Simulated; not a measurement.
# Rb2SiF6 (Fm-3m): the host for defect calculations

Aim: the runs on the perfect crystal Rb2SiF6 (Fm-3m) that a defect calculation needs first.

Program: an electronic-structure code. Level of theory: plane-wave PAW DFT, PBEsol; relaxation of the host's cell and atoms; PAW set soft_1, in the first sound run; inputs show where later runs differ. Results are calculated unless marked as measured.

This is a report of a sequence of runs, with most program output left out.

**1. Starting point**

It takes space group Fm-3m (No. 225, cubic). Conventional cell: a = 8.353 Å, b = 8.353 Å, c = 8.353 Å, α = 90.00°, β = 90.00°, γ = 90.00°. Rb has 12 F at 2.98 Å nearest. Si has 6 F at 1.70 Å nearest. Nearest to F lie 1 Si at 1.70 Å and 4 Rb at 2.98 Å. Farther neighbours and most contacts between anions are not listed.

**2. Host cell relaxation**

Lattice and positions are set free, within the symmetry that the program keeps.

cell/input.yaml reads:

```yaml
crystal:
  lattice:
    - [0.0, 4.1766417, 4.1766417]
    - [4.1766417, 0.0, 4.1766417]
    - [4.1766417, 4.1766417, 0.0]
  atoms:
    - { symbol: Rb, position: [0.75, 0.75, 0.75] }
    - { symbol: Rb, position: [0.25, 0.25, 0.25] }
    - { symbol: Si, position: [0.0, 0.0, 0.0] }
    - { symbol: F, position: [0.79622617, 0.20377383, 0.79622617] }
    - { symbol: F, position: [0.20377383, 0.20377383, 0.79622617] }
    - { symbol: F, position: [0.79622617, 0.79622617, 0.20377383] }
    - { symbol: F, position: [0.20377383, 0.79622617, 0.20377383] }
    - { symbol: F, position: [0.20377383, 0.79622617, 0.79622617] }
    - { symbol: F, position: [0.79622617, 0.20377383, 0.20377383] }
basis:
  ecutwfc: 420
  xc_grid: 2
hamiltonian:
  xc: pbesol
  pseudopotentials: { kind: paw, paw: { folder: soft_1 }, xc_functional: pbe }
kpoints:
  mp_grid: { grid: [6, 6, 6] }
scf:
  occupations: { method: fixed }
  max_iter: 100
relax:
  f_tol: 0.005
  max_steps: 60
  cell: {}
output:
  forces: true
  stress: true
checkpoint:
  write: "../cell.run"
  compress: false
  write_wavefunctions: false
  write_every: 100000
```

The run is started by

```sh
> dft run input.yaml --threads 4 --pin off --max-ram 15073MiB --backend cpu --events-out ev --progress --plain --runs-dir out
```

It took 8.9 s on 4 threads of Arm Neoverse V2, shared host; peak memory 0.48 GiB; 30 s of CPU time.

The steps of the relaxation:

| step | energy less that of the first step (eV) | largest force component (eV/Å) | pressure (GPa) | volume (Å³) |
| --- | --- | --- | --- | --- |
| 1 | 0.0000 | 0.0873 | 0.82 | 145.72 |
| 2 | 0.0034 | 0.0793 | 0.06 | 149.94 |
| 3 | -0.0001 | 0.0375 | 0.12 | 148.70 |
| 4 | -0.0004 | 0.0060 | 0.03 | 148.63 |
| 5 | -0.0003 | 0.0000 | 0.00 | 148.67 |
| 6 | -0.0063 | 0.0007 | 0.09 | 148.67 |
| 7 | -0.0055 | 0.0001 | 0.01 | 149.20 |
| 8* | -0.0067 | 0.0001 | 0.02 | 149.20 |

Relaxation steps marked * repeat the geometry before them on a plane-wave basis chosen anew for their cell, so energy and pressure can jump there. The log counts 2 steps on a newly chosen plane-wave basis, not all of them marked here; energy and pressure can jump at such steps.

The run keeps the 48 symmetry operations that it works with, so distortions that break them were not tested.

| conventional cell, symmetrised | before | after | change |
| --- | --- | --- | --- |
| a (Å) | 8.353 | 8.419 | +0.8 % |
| b (Å) | 8.353 | 8.419 | +0.8 % |
| c (Å) | 8.353 | 8.419 | +0.8 % |
| volume (Å³/atom) | 16.19 | 16.58 | +2.4 % |

Numbers from this step:

```
pressure : 0.01879 GPa
```

The relaxation ends with a largest force component of 5.2e-5 eV/Å and a pressure of 0.02 GPa.

**3. Dielectric tensors of the host**

The response to a uniform electric field gives the electronic dielectric tensor.

This step: plane-wave PAW DFPT, PBEsol; dielectric tensors, Born charges and zone-centre modes of the host; PAW set soft_1.

eps/input.yaml reads:

```yaml
crystal:
  lattice:
    - [0.0, 4.2096277774, 4.2096277774]
    - [4.2096277774, 0.0, 4.2096277774]
    - [4.2096277774, 4.2096277774, 0.0]
  atoms:
    - { symbol: Rb, position: [0.75, 0.75, 0.75] }
    - { symbol: Rb, position: [0.25, 0.25, 0.25] }
    - { symbol: Si, position: [0.0, 0.0, 0.0] }
    - { symbol: F, position: [0.7973442714, 0.2026557286, 0.7973442714] }
    - { symbol: F, position: [0.2026557286, 0.2026557286, 0.7973442714] }
    - { symbol: F, position: [0.7973442714, 0.7973442714, 0.2026557286] }
    - { symbol: F, position: [0.2026557286, 0.7973442714, 0.2026557286] }
    - { symbol: F, position: [0.2026557286, 0.7973442714, 0.7973442714] }
    - { symbol: F, position: [0.7973442714, 0.2026557286, 0.2026557286] }
basis:
  ecutwfc: 420
hamiltonian:
  xc: pbesol
  pseudopotentials: { kind: paw, paw: { folder: soft_1 }, xc_functional: pbe }
kpoints:
  mp_grid: { grid: [5, 5, 5] }
scf:
  occupations: { method: fixed }
  max_iter: 100
phonons:
  method: dfpt
  dielectric: true
  rigid_motions: translations
```

It took 73 s on 4 threads; peak memory 1.7 GiB.

Electronic dielectric tensor:

```
1.95 0.00 0.00
0.00 1.95 0.00
0.00 0.00 1.95
```

Static dielectric tensor:

```
5.55 0.00 0.00
0.00 5.55 0.00
0.00 0.00 5.55
```

The electronic dielectric tensor is isotropic, 1.95. The static dielectric tensor is isotropic, 5.55.

**4. Primitive cell on a dense mesh**

A dense mesh gives the host's converged energy, against which the supercell's sampling is tested.

This step: plane-wave PAW DFT, PBEsol; single point of the host's primitive cell on a dense mesh; PAW set soft_1.

dense/input.yaml, as its differences from eps/input.yaml of step 3:

```diff
@@ -17,2 +17,3 @@
   ecutwfc: 420
+  xc_grid: 2
 hamiltonian:
@@ -21,9 +22,5 @@
 kpoints:
-  mp_grid: { grid: [5, 5, 5] }
+  mp_grid: { grid: [6, 6, 6] }
 scf:
-  occupations: { method: fixed }
-  max_iter: 100
-phonons:
-  method: dfpt
-  dielectric: true
-  rigid_motions: translations
+  occupations: { method: fermi_dirac, width: 0.01 }
+  max_iter: 80
```

Wall time 1.6 s (4 threads); peak memory 0.46 GiB; 5.5 s of CPU time.

**5. Self-consistent run**

This step: plane-wave PAW DFT, PBEsol; single point of the defect-free supercell, a test of its k-points; PAW set soft_1.

System of this step: Rb2SiF6 (Fm-3m). It takes space group Fm-3m (No. 225, cubic). The conventional cell has a = 8.419 Å, b = 8.419 Å, c = 8.419 Å, α = 90.00°, β = 90.00°, γ = 90.00°. Rb has 12 F at 3.00 Å nearest. Si has 6 F at 1.71 Å nearest. F has 1 Si at 1.71 Å and 4 Rb at 3.00 Å nearest. Farther neighbours and most contacts between anions are not listed.

pristine.sampling/input.yaml reads:

```yaml
crystal:
  lattice:
    - [8.4192555548, 0.0, 0.0]
    - [0.0, 8.4192555548, 0.0]
    - [0.0, 0.0, 8.4192555548]
  atoms:
    - { symbol: Rb, position: [0.25, 0.25, 0.75] }
    - { symbol: Rb, position: [0.25, 0.75, 0.25] }
    - { symbol: Rb, position: [0.75, 0.25, 0.25] }
    - { symbol: Rb, position: [0.75, 0.75, 0.75] }
    - { symbol: Rb, position: [0.25, 0.25, 0.25] }
    - { symbol: Rb, position: [0.25, 0.75, 0.75] }
    - { symbol: Rb, position: [0.75, 0.25, 0.75] }
    - { symbol: Rb, position: [0.75, 0.75, 0.25] }
[... 24 atom lines left out ...]
    - { symbol: F, position: [0.2026557286, 0.0, 0.0] }
    - { symbol: F, position: [0.2026557286, 0.5, 0.5] }
    - { symbol: F, position: [0.7026557286, 0.0, 0.5] }
    - { symbol: F, position: [0.7026557286, 0.5, 0.0] }
basis:
  ecutwfc: 420
  xc_grid: 2
hamiltonian:
  xc: pbesol
  pseudopotentials: { kind: paw, paw: { folder: soft_1 }, xc_functional: pbe }
kpoints:
  mp_grid: { grid: [1, 1, 1] }
scf:
  occupations: { method: fermi_dirac, width: 0.01 }
  max_iter: 80
```

Wall time 1.9 s (4 threads); peak memory 0.6 GiB; 6.2 s of CPU time.

Numbers from this step:

```
energy over dense mesh : 0.001161 eV/atom
```

**6. Defect free supercell relaxed from its symmetric sites**

This cell, the one that will hold the defects, is built from the relaxed host. Its coarser k-points can move the atoms a little, so it is relaxed from the symmetric sites, as the reference for the test of stability.

This step: plane-wave PAW DFT, PBEsol; relaxation of the defect-free supercell from its symmetric sites; PAW set soft_1.

pristine.symmetric/input.yaml, as its differences from pristine.sampling/input.yaml of step 5:

```diff
@@ -53 +53,12 @@
   max_iter: 80
+output:
+  forces: true
+relax:
+  f_tol: 0.01
+  max_steps: 60
+  escape_saddle: false
+checkpoint:
+  write: "../pristine.symmetric.run"
+  compress: false
+  write_wavefunctions: false
+  write_every: 100000
```

Elapsed: 3.4 s, on 4 threads; peak memory 0.63 GiB.

No atom moved by 0.005 Å in the relaxation.

**7. Defect free supercell relaxed from displaced atoms**

This step: plane-wave PAW DFT, PBEsol; relaxation of the defect-free supercell from random displacements, a test of the host's stability; PAW set soft_1.

pristine.rattled/input.yaml, as its differences from pristine.symmetric/input.yaml of step 6:

```diff
@@ -57,6 +57,6 @@
   f_tol: 0.01
-  max_steps: 60
-  escape_saddle: false
+  max_steps: 120
+  random_displacement: { amplitude: 0.08, seed: 6767 }
 checkpoint:
-  write: "../pristine.symmetric.run"
+  write: "../pristine.rattled.run"
   compress: false
```

Elapsed: 8.2 s, on 4 threads; peak memory 0.62 GiB; 29 s of CPU time.

The steps of the relaxation:

| step | energy less that of the first step (eV) | largest force component (eV/Å) |
| --- | --- | --- |
| 1 | 0.0000 | 2.7650 |
| 2 | -0.7427 | 1.8710 |
| 3 | -1.2802 | 0.1271 |
| 4 | -1.2837 | 0.0024 |
| 5 | -1.2837 | 0.0023 |

Final coordinates:

```xyz
36
Lattice="8.4193 0.0000 0.0000 0.0000 8.4193 0.0000 0.0000 0.0000 8.4193" Properties=species:S:1:pos:R:3 pbc="T T T"
Rb    2.1044    2.0997    6.3044
Rb    2.1041    6.3092    2.0948
Rb    6.3138    2.0997    2.0964
Rb    6.3141    6.3092    6.3067
Rb    2.1034    2.1006    2.0968
Rb    2.1051    6.3097    6.3056
Rb    6.3140    2.0985    6.3052
Rb    6.3137    6.3092    2.0952
Si    0.0003   -0.0036   -0.0076
Si   -0.0017    4.2061    4.2008
Si    4.2090   -0.0055    4.1986
Si    4.2086    4.2013   -0.0082
F     0.0006    2.5001    4.2034
F     0.0018    6.7096   -0.0049
F     4.2086    2.4955   -0.0063
F     4.2117    6.7078    4.1997
F     0.0038   -0.0008    1.6982
F     0.0028    4.2087    5.9067
F     4.2138   -0.0046    5.9047
F     4.2109    4.2035    1.6978
F    -0.0034   -0.0066    6.7056
F    -0.0061    4.2034    2.4948
F     4.2043   -0.0064    2.4928
F     4.2062    4.1996    6.7051
F    -0.0013    1.7023   -0.0106
F    -0.0038    5.9120    4.1982
F     4.2063    1.7005    4.1979
F     4.2086    5.9075   -0.0102
F     2.5031   -0.0081    4.2035
F     2.5026    4.2016   -0.0058
F     6.7135   -0.0053   -0.0042
F     6.7116    4.2038    4.2052
F     1.7062   -0.0022   -0.0114
F     1.7043    4.2082    4.1964
F     5.9150   -0.0027    4.1941
F     5.9146    4.2016   -0.0106
```

The relaxation ends 36 meV an atom lower than the displaced start, with a largest force component of 0.0023 eV/Å.

**8. What came out**

| Item | Value |
| --- | --- |
| primitive cell vectors, lengths | 5.953, 5.953, 5.953 Å |
| electronic dielectric constant | 1.95 |
| static dielectric constant | 5.55 |
| gap on the k-mesh of the response run (PBEsol) | 7.26 eV |
| supercell relaxed in its symmetry less the displaced and relaxed one | 0.000 eV |
| energy an atom at the zone centre alone less that on the dense mesh | 0.001 eV |

**Reading.** Step 7: The energy fell by 1.284 eV from the randomly displaced start; against the sites as typed, F35 ends farthest off, by 0.01 Å, once the mean shift is taken out. The displaced cell ends within 0.01 eV of the symmetric one relaxed in its symmetry, so no lower structure shows in this supercell. The k-mesh can miss the band edges, so this gap is an upper bound at this level. All at zero temperature.

[Logs are printed without paths, hosts, clocks, repeated set-up lines and the standing remarks that a program may print on its own settings, such as how far it seeks lower states.]

[Hosts, paths, dates, database ids (printed as entryN), source tags and the programs' standing remarks are cut or masked in the printed files.]

[Runs of the host that timed out are not shown.]

[For some hosts the program warned that the k-mesh of the response run may be too coarse for force constants and the static dielectric constant; such warnings are not always shown.]
